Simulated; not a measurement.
## NaI (Fm-3m): V_I, q = 0

Wanted: the geometry of V_I at charge 0 in NaI (Fm-3m), and the states that it brings. We take a cell of 54 host atoms with 1 I taken out.

Calculated with an electronic-structure code; plane-wave PAW DFT, PBEsol; relaxation and single points of a defect supercell.

### Step 1. The structure

The cell holds 53 atoms: 27 Na and 26 I. Cell: a = 13.582 Å, b = 13.582 Å, c = 13.582 Å, α = 60.0°, β = 60.0°, γ = 60.0°. It derives from NaI (space group Fm-3m). Nearest the centre at fractional (0.500, 0.500, 0.500): Na46 at 3.20 Å, Na50 at 3.20 Å, Na34 at 3.20 Å, Na28 at 3.20 Å, Na44 at 3.20 Å, Na32 at 3.20 Å, I26 at 4.53 Å, I24 at 4.53 Å.

Coordinates:

```xyz
53
Lattice="0.0000 9.6039 9.6039 9.6039 0.0000 9.6039 9.6039 9.6039 0.0000" Properties=species:S:1:pos:R:3 pbc="T T T"
Na    0.0000    0.0000    0.0000
I     3.2013    3.2013    3.2013
Na    3.2013    3.2013    0.0000
I     6.4026    6.4026    3.2013
Na    6.4026    6.4026    0.0000
I     9.6039    9.6039    3.2013
Na    3.2013    0.0000    3.2013
I     6.4026    3.2013    6.4026
Na    6.4026    3.2013    3.2013
I     9.6039    6.4026    6.4026
Na    9.6039    6.4026    3.2013
I    12.8052    9.6039    6.4026
Na    6.4026    0.0000    6.4026
I     9.6039    3.2013    9.6039
Na    9.6039    3.2013    6.4026
I    12.8052    6.4026    9.6039
Na   12.8052    6.4026    6.4026
I    16.0065    9.6039    9.6039
Na    0.0000    3.2013    3.2013
I     3.2013    6.4026    6.4026
Na    3.2013    6.4026    3.2013
I     6.4026    9.6039    6.4026
Na    6.4026    9.6039    3.2013
I     9.6039   12.8052    6.4026
Na    3.2013    3.2013    6.4026
I     6.4026    6.4026    9.6039
Na    6.4026    6.4026    6.4026
Na    9.6039    9.6039    6.4026
I    12.8052   12.8052    9.6039
Na    6.4026    3.2013    9.6039
I     9.6039    6.4026   12.8052
Na    9.6039    6.4026    9.6039
I    12.8052    9.6039   12.8052
Na   12.8052    9.6039    9.6039
I    16.0065   12.8052   12.8052
Na    0.0000    6.4026    6.4026
I     3.2013    9.6039    9.6039
Na    3.2013    9.6039    6.4026
I     6.4026   12.8052    9.6039
Na    6.4026   12.8052    6.4026
I     9.6039   16.0065    9.6039
Na    3.2013    6.4026    9.6039
I     6.4026    9.6039   12.8052
Na    6.4026    9.6039    9.6039
I     9.6039   12.8052   12.8052
Na    9.6039   12.8052    9.6039
I    12.8052   16.0065   12.8052
Na    6.4026    6.4026   12.8052
I     9.6039    9.6039   16.0065
Na    9.6039    9.6039   12.8052
I    12.8052   12.8052   16.0065
Na   12.8052   12.8052   12.8052
I    16.0065   16.0065   16.0065
```

The host's dielectric constants go in as inputs: 3.48 for the electrons alone, 7.34 with the ions, from a response run on this crystal (DFPT, PBEsol) at that run's own cell.

The cell's shortest repeat is 13.6 Å.

The run is spin-polarised, with the moment locked to 1 μB.

### Step 2. Relaxing the atoms, PBEsol

Each atom starts 0.05 Å or so off its site in a random direction: a symmetric start keeps its symmetry, and would miss off-centre moves and Jahn–Teller distortions. Forces are taken at one point at (¼, ¼, ¼). The electron count is odd, so at least one spin is unpaired; this run locks the moment at 1 μB.

Input file q0_M1.relax/input.yaml:

```yaml
crystal:
  lattice:
    - [0.0, 3.20130261, 3.20130261]
    - [3.20130261, 0.0, 3.20130261]
    - [3.20130261, 3.20130261, 0.0]
  atoms:
    - { symbol: Na, position: [0.0, 0.0, 0.0] }
    - { symbol: I, position: [0.5, 0.5, 0.5] }
  supercell: [3, 3, 3]
  defects: [{ vacancy: 27 }]
basis:
  ecutwfc: 420
  xc_grid: 2
hamiltonian:
  xc: pbesol
  pseudopotentials: { kind: paw, paw: { folder: soft_1 }, xc_functional: pbe }
kpoints:
  mp_grid: { grid: [1, 1, 1], shift: [0.25, 0.25, 0.25] }
magnetization:
  spin_polarized: true
  initial_magnetization: 1
  spin_locking: { lock_magnetization: hard }
scf:
  occupations: { method: fixed }
  max_iter: 60
output:
  forces: true
  charged_corrections: { epsilon: 3.48, static_epsilon: 7.34 }
relax:
  f_tol: 0.02
  max_steps: 80
  random_displacement: { amplitude: 0.05, seed: 3543 }
checkpoint:
  write: "../q0_M1.relax.run"
  compress: false
  write_wavefunctions: true
  write_every: 100000
```

Command:

```console
dft run input.yaml --threads 4 --pin off --max-ram 15073MiB --backend cpu --events-out ev --progress --plain --runs-dir out
```

Numbers of over 12 decimals in the logs are rounded to 6 here.

Output:

```text
[... repeated set-up lines and file paths are left out, and long positions are rounded to six places ...]
Engine: dft, aarch64-unknown-linux-gnu
Pseudopotentials: kind: paw
Pseudopotential: Na, paw, valence charge 9, recommended cutoff 420 eV (normal), soft_1/Na.paw
Pseudopotential: I, paw, valence charge 17, recommended cutoff 420 eV (normal), soft_1/I.paw
Functional definition: PBEsol
  exchange = pbesol_x
  correlation = pbesol_c
Crystal: 53 atoms, lattice volume = 1771.634 Å³
Basis set: ecut = 420 eV, 34621 PW (Γ), exchange–correlation on 192×192×192 points (8 copies of the dense FFT grid, shifted against one another)
Bands: 412, of which v1, the nominal top of the filled ones, is band 343 counted from 1 (342 counted from 0)
Symmetry: 1 space group operations
k-points: 1
Non-local potential: Na, projectors of the file, l = 0: 3, l = 1: 2, l = 2: 1
Non-local potential: I, projectors of the file, l = 0: 2, l = 1: 2, l = 2: 2, l = 3: 1
PAW form: soft (Blöchl's): semilocal exchange-correlation on the pseudo side does not see the compensation charge
PAW frozen core: Na, regenerated for the run's functional, and the local potential with it (the file was generated under x = pbe(κ = 0.804, μ = 0.219515), c = pbe(β = 0.066725))
PAW frozen core: I, regenerated for the run's functional, and the local potential with it (the file was generated under x = pbe(κ = 0.804, μ = 0.219515), c = pbe(β = 0.066725))
PAW one-centre angular grid: Na, 110 points (default); XC on 64 Gauss nodes
PAW one-centre angular grid: I, 590 points (default); XC on 64 Gauss nodes
Initial density: superposition of atomic densities (chi_scale 0.1, normalization cell, long waves kept (reshape's long-wave potential 0.21 eV rms))
Starting moments: Σ|m| = 1 μB on 53 of 53 sites
Initial wavefunctions: pseudopotential atomic-orbital guess
Functional: x = pbesol(κ = 0.804, μ = 0.123457), c = pbesol(β = 0.046)
SCF iter   1: F=—  HF=-233186.396894 eV  |F-HF|=—  |Δ(HF+E_count)|=         —  Δρ=3.12e-2 (↑2.96e-2 ↓3.12e-2)  dr2=6.55e1  dr2_m=3.55e-2  M=1.000 μB ∫|m|=1.011 μB  β_m=0.30  ethr=3.10e-3  ⟨swp⟩=5.0  Hψ=2224  notcnv=0  defer=134
preconditioner: auto → Resta (q_TF=auto, 2.329 Å⁻¹)  ε∞=3.0  [insulator: Δε(μ)=1.383 eV  Ē_g=9.088 eV  n_scr=338 (ndim 8)  ℏωp=12.8 eV  f_vac=0.027  ε∞_Penn≈3.0]
spin=Collinear: Resta preconditioning applied to the charge; magnetization (m = ρ↑ − ρ↓) channel mixes plain (no charge-response kernel on spin).
SCF iter   2: F=—  HF=-233166.639360 eV  |F-HF|=—  |Δ(HF+E_count)|=    1.98e1  Δρ=1.85e-2 (↑1.73e-2 ↓1.85e-2)  dr2=2.59e1  dr2_m=1.86e-2  M=1.000 μB ∫|m|=1.012 μB  β_m=0.52  ethr=3.10e-3  ⟨swp⟩=3.0  Hψ=1300  notcnv=0  defer=135
SCF iter   3: F=—  HF=-233155.047470 eV  |F-HF|=—  |Δ(HF+E_count)|=    1.16e1  Δρ=3.42e-3 (↑3.38e-3 ↓3.42e-3)  dr2=1.03e0  dr2_m=7.85e-4  M=1.000 μB ∫|m|=1.025 μB  β_m=0.76  ethr=3.10e-3  ⟨swp⟩=3.0  Hψ=1397  notcnv=0  defer=135
SCF iter   4: F=—  HF=-233154.764889 eV  |F-HF|=—  |Δ(HF+E_count)|=   2.83e-1  Δρ=7.31e-4 (↑7.27e-4 ↓7.31e-4)  dr2=8.90e-2  dr2_m=8.72e-6  M=1.000 μB ∫|m|=1.032 μB  β_m=0.84  ethr=1.51e-4  ⟨swp⟩=3.0  Hψ=1617  notcnv=0  defer=135
SCF iter   5: F=—  HF=-233154.752138 eV  |F-HF|=—  |Δ(HF+E_count)|=   1.28e-2  Δρ=3.46e-4 (↑3.44e-4 ↓3.46e-4)  dr2=7.37e-3  dr2_m=5.82e-6  M=1.000 μB ∫|m|=1.033 μB  β_m=0.83  ethr=1.30e-5  ⟨swp⟩=4.5  Hψ=1351  notcnv=0  defer=135
SCF iter   6: F=—  HF=-233154.752030 eV  |F-HF|=—  |Δ(HF+E_count)|=   1.08e-4  Δρ=6.77e-5 (↑6.73e-5 ↓6.77e-5)  dr2=3.80e-4  dr2_m=2.70e-7  M=1.000 μB ∫|m|=1.032 μB  β_m=0.91  ethr=1.08e-6  ⟨swp⟩=2.5  Hψ=1511  notcnv=0  defer=135
SCF iter   7: F=—  HF=-233154.752381 eV  |F-HF|=—  |Δ(HF+E_count)|=   3.50e-4  Δρ=1.96e-5 (↑1.96e-5 ↓1.93e-5)  dr2=3.39e-5  dr2_m=4.60e-9  M=1.000 μB ∫|m|=1.032 μB  β_m=0.94  ethr=5.55e-8  ⟨swp⟩=3.0  Hψ=1071  notcnv=0  defer=135
SCF iter   8: F=-233154.752394 eV  HF=-233154.752393 eV  |F-HF|=8.28e-7  |Δ(HF+E_count)|=   1.25e-5  Δρ=3.82e-6 (↑3.74e-6 ↓3.82e-6)  dr2=1.21e-6  dr2_m=8.18e-10  M=1.000 μB ∫|m|=1.032 μB  ethr=1.46e-9  ⟨swp⟩=4.0  Hψ=2343  notcnv=0
SCF 1 converged in 8 iterations: F = -233154.752394 eV  dr2 = 1.21e-6
  greatest PAW one-centre occupation: 0.999 electrons in one spin orbital (limit 2), on the Na atom at site 45 (counted from 0), in its partial waves of l = 0
relax step   1: F+E_penalty+E_count = -233154.75239397 eV  Δ(F+E_penalty+E_count) = +0.000e0 eV  max|allowed force component| = 1.108e-1 eV/Å  Δτ_max = 0.0000 Å  (8 SCF iters, dr2 threshold 1.00e-5 eV, accepted)
[... the SCF cycles and remarks between the steps are left out from here to the last step ...]
relax step   2: F+E_penalty+E_count = -233154.82687125 eV  Δ(F+E_penalty+E_count) = -7.448e-2 eV  max|allowed force component| = 6.190e-2 eV/Å  Δτ_max = 0.0618 Å  (6 SCF iters, dr2 threshold 7.67e-7 eV, accepted)
SCF iter   1: F=—  HF=-233154.894079 eV  |F-HF|=—  |Δ(HF+E_count)|=         —  Δρ=1.47e-3 (↑1.34e-3 ↓1.47e-3)  dr2=9.30e-2  dr2_m=1.32e-4  M=1.000 μB ∫|m|=1.034 μB  β_m=0.30  ethr=9.44e-5  ⟨swp⟩=6.0  Hψ=1692  notcnv=0  defer=135
SCF iter   2: F=—  HF=-233154.873184 eV  |F-HF|=—  |Δ(HF+E_count)|=   2.09e-2  Δρ=1.05e-3 (↑9.56e-4 ↓1.05e-3)  dr2=4.84e-2  dr2_m=6.51e-5  M=1.000 μB ∫|m|=1.034 μB  β_m=0.65  ethr=1.36e-5  ⟨swp⟩=2.0  Hψ=920  notcnv=0  defer=135
SCF iter   3: F=—  HF=-233154.850770 eV  |F-HF|=—  |Δ(HF+E_count)|=   2.24e-2  Δρ=6.47e-5 (↑6.37e-5 ↓6.47e-5)  dr2=3.71e-4  dr2_m=1.14e-6  M=1.000 μB ∫|m|=1.032 μB  β_m=0.73  ethr=7.06e-6  ⟨swp⟩=3.5  Hψ=1388  notcnv=0  defer=135
SCF iter   4: F=—  HF=-233154.850725 eV  |F-HF|=—  |Δ(HF+E_count)|=   4.45e-5  Δρ=2.29e-5 (↑2.28e-5 ↓2.29e-5)  dr2=4.40e-5  dr2_m=7.86e-8  M=1.000 μB ∫|m|=1.032 μB  β_m=0.87  ethr=5.41e-8  ⟨swp⟩=3.0  Hψ=1383  notcnv=0  defer=135
SCF iter   5: F=—  HF=-233154.849308 eV  |F-HF|=—  |Δ(HF+E_count)|=   1.42e-3  Δρ=7.56e-6 (↑7.56e-6 ↓7.55e-6)  dr2=3.91e-6  dr2_m=3.01e-9  M=1.000 μB ∫|m|=1.032 μB  β_m=0.86  ethr=6.42e-9  ⟨swp⟩=2.0  Hψ=1484  notcnv=0  defer=135
SCF iter   6: F=—  HF=-233154.849309 eV  |F-HF|=—  |Δ(HF+E_count)|=   4.52e-7  Δρ=2.09e-6 (↑2.04e-6 ↓2.09e-6)  dr2=2.86e-7  dr2_m=3.88e-10  M=1.000 μB ∫|m|=1.032 μB  β_m=0.91  ethr=5.70e-10  ⟨swp⟩=2.0  Hψ=1384  notcnv=0  defer=135
SCF iter   7: F=-233154.849309 eV  HF=-233154.849309 eV  |F-HF|=2.03e-8  |Δ(HF+E_count)|=   2.83e-8  Δρ=6.24e-7 (↑6.03e-7 ↓6.24e-7)  dr2=2.80e-8  dr2_m=2.28e-10  M=1.000 μB ∫|m|=1.032 μB  ethr=1.46e-11  ⟨swp⟩=4.0  Hψ=2462  notcnv=0
SCF 3 converged in 7 iterations: F = -233154.849309 eV  dr2 = 2.80e-8
relax step   3: F+E_penalty+E_count = -233154.84930881 eV  Δ(F+E_penalty+E_count) = -2.244e-2 eV  max|allowed force component| = 5.644e-3 eV/Å  Δτ_max = 0.0480 Å  (7 SCF iters, accepted)
NSCF: frozen V_eff on 1 k-points
the band table was solved once a step of the walk had ended and its energy, with any forces and stress, was formed, with the checks that follow a solve (3814 applications of the Hamiltonian). They found nothing against the state; [...]
SCF converged after 7 iterations
Stability checked in part: among states of this total moment the steps that led to this state did not find it unstable. No probe was made; neither looks for a lower state of another moment (fixed_total_moment; see scf.lower_state_search)
Magnetization: 1.0000 μB (343.0000 up, 342.0000 down)
Absolute magnetization: 1.0320 μB (∫|ρ↑−ρ↓|, with the PAW one-centre terms)
Spin contamination: 0.0011 ħ² per cell (⟨S²⟩ above its minimum at these occupations)
Per-site moments (μB) at R_I (Å): [(0.000569058, 1.322835), (0.000385721, 1.319245), (0.00281894, 1.319395), [... 50 left out ...]
Free energy (F): -233154.849309 eV
Harris-Foulkes:  -233154.849309 eV  (|F-HF|=2.03e-8)
Internal energy: -233154.849309 eV  (E = F + TS)
E sigma→0 (E₀):  -233154.849309 eV
Fermi energy:    5.927625 (↑ 5.927625, ↓ 3.004305) eV
--- Per-component energies (eV) ---
  E_band       = -16141.282670
  E_kinetic    = 7215.144812
  E_local      = -98219.011825  (includes V_loc(G=0)·N_el)
  E_nonlocal   = 10614.668165
  E_hartree    = 39831.073395
  E_xc         = -3772.321103
  E_vxc        = -4158.610897  (∫ρ·V_xc dr)
  E_paw        = -129989.758867  (= ΣΔE_a)
  E_vpaw       = -11255.546517  (= ΣTr[D̂ρ^β])
  E_aug_tail   = -0.063254  (compensation charges beyond the density's cutoff)
  E_ewald      = -58846.772898
  E_core_change = 12.192265  (= ΣΔE_core)
  E_smearing   = -0.000000  (= −TS)
  E_closure    = 0.000000  (closes the sum)
  Σ components = -233154.849309   (vs F -233154.849309, Δ=0.00e0)
--- Forces (eV/Å), atoms counted from 1 ---
  atom   1  Na     0.00080134    -0.00246241     0.00060938
  atom   2  I      0.00302626    -0.00040652    -0.00050992
  [... 9 atoms left out ...]
  atom  12  I     -0.00143621    -0.00077078    -0.00074382
  [... 3 atoms left out ...]
  atom  16  I      0.00009565     0.00218596    -0.00041359
  [... 11 atoms left out ...]
  atom  28  Na     0.00142622     0.00215364     0.00236064
  atom  29  I     -0.00064837    -0.00305259    -0.00133954
  [... 1 atom left out ...]
  atom  31  I      0.00052892     0.00043593     0.00004572
  atom  32  Na     0.00002648     0.00113698    -0.00271114
  [... 1 atom left out ...]
  atom  34  Na    -0.00032244     0.00007770    -0.00009029
  [... 9 atoms left out ...]
  atom  44  Na     0.00171468    -0.00067093    -0.00105091
  [... 1 atom left out ...]
  atom  46  Na     0.00005176    -0.00254006    -0.00162105
  [... 3 atoms left out ...]
  atom  50  Na     0.00085180    -0.00145844     0.00207916
  [... 3 atoms left out ...]
  max |Σ_I F_I| component: 4.71e-5 eV/Å
--- Band table (eV) ---
  k-point 0 ↑: bands = ["-47.1757", "-47.1756", "-47.1756", "-47.1752", [... 404 left out ...] "10.8211", "10.9693", "10.9699", "10.9954"]
  k-point 0 ↓: bands = ["-47.1696", "-47.1694", "-47.1693", "-47.1691", [... 404 left out ...] "10.8424", "10.9846", "10.9849", "11.0071"]
--- Relaxed structure (3 steps of the walk, 3 accepted, 0 SCFs on fresh bases) ---
  F+E_penalty+E_count = -233154.84930881 eV   max|allowed force component| = 5.644e-3 eV/Å
  atoms:
    - { symbol: Na, position: [-2.6612894837876996e-5, -0.000737, 0.000647] }
    - { symbol: I, position: [0.166671, 0.166477, 0.166755] }
    [... 9 atoms left out ...]
    - { symbol: I, position: [0.167652, 0.500054, 0.832302] }
    [... 3 atoms left out ...]
    - { symbol: I, position: [0.167716, 0.832165, 0.500082] }
    [... 11 atoms left out ...]
    - { symbol: Na, position: [0.335176, 0.335208, 0.664756] }
    - { symbol: I, position: [0.500092, 0.499758, 0.832810] }
    [... 1 atom left out ...]
    - { symbol: I, position: [0.499864, 0.832211, 0.167880] }
    - { symbol: Na, position: [0.335562, 0.664505, 0.335642] }
    [... 1 atom left out ...]
    - { symbol: Na, position: [0.335584, 0.664183, 0.664628] }
    [... 9 atoms left out ...]
    - { symbol: Na, position: [0.664787, 0.335142, 0.335785] }
    [... 1 atom left out ...]
    - { symbol: Na, position: [0.664688, 0.334991, 0.665164] }
    [... 3 atoms left out ...]
    - { symbol: Na, position: [0.663818, 0.663752, 0.336317] }
    [... 3 atoms left out ...]
```

Elapsed: 4.3 min, on 4 threads of Arm Neoverse V1, shared host; peak memory 7.1 GiB.

The steps of the relaxation:

| step | energy less that of the first step (eV) | largest force component (eV/Å) |
| --- | --- | --- |
| 1 | 0.0000 | 0.1108 |
| 2 | -0.0745 | 0.0619 |
| 3 | -0.0969 | 0.0056 |

The atoms that moved most (Å, from the sites as typed, ahead of the random displacement, the mean shift of all atoms taken out):

| atom | dx | dy | dz | length |
| --- | --- | --- | --- | --- |
| Na50 | 0.000 | 0.000 | -0.052 | 0.052 |
| Na34 | -0.044 | 0.000 | 0.001 | 0.044 |
| Na32 | 0.001 | 0.042 | 0.004 | 0.042 |
| Na44 | 0.040 | 0.004 | 0.002 | 0.040 |
| Na28 | -0.001 | -0.002 | 0.039 | 0.039 |
| Na46 | 0.001 | -0.035 | 0.000 | 0.035 |
| I24 | 0.001 | -0.014 | 0.012 | 0.018 |
| I12 | -0.010 | -0.002 | 0.013 | 0.017 |

The largest force component ends at 0.0056 eV/Å, within the tolerance of 0.02 eV/Å. The energy fell by 0.10 eV, counted from the randomly displaced start.

The atoms nearest to the centre after the run:

| atom | distance (Å) |
| --- | --- |
| Na50 | 3.146 |
| Na32 | 3.158 |
| Na34 | 3.158 |
| Na44 | 3.160 |
| Na28 | 3.166 |
| Na46 | 3.168 |
| I26 | 4.510 |
| I43 | 4.510 |
| I31 | 4.511 |
| I16 | 4.512 |
| I45 | 4.512 |
| I24 | 4.513 |
| I12 | 4.514 |
| I39 | 4.515 |
| I33 | 4.515 |
| I22 | 4.516 |

(Continued in part 2 of 2.)

[Logs are printed without paths, hosts, clocks, repeated set-up lines and the standing remarks that a program may print on its own settings, such as how far it seeks lower states.]

[Hosts, paths, dates, database ids (printed as entryN), source tags and the programs' standing remarks are cut or masked in the printed files.]

[A defect's name tells the site on which it was built; relaxed atoms can leave that site.]

[For some hosts the program warned that the k-mesh of the response run may be too coarse for force constants and the static dielectric constant; such warnings are not shown here.]
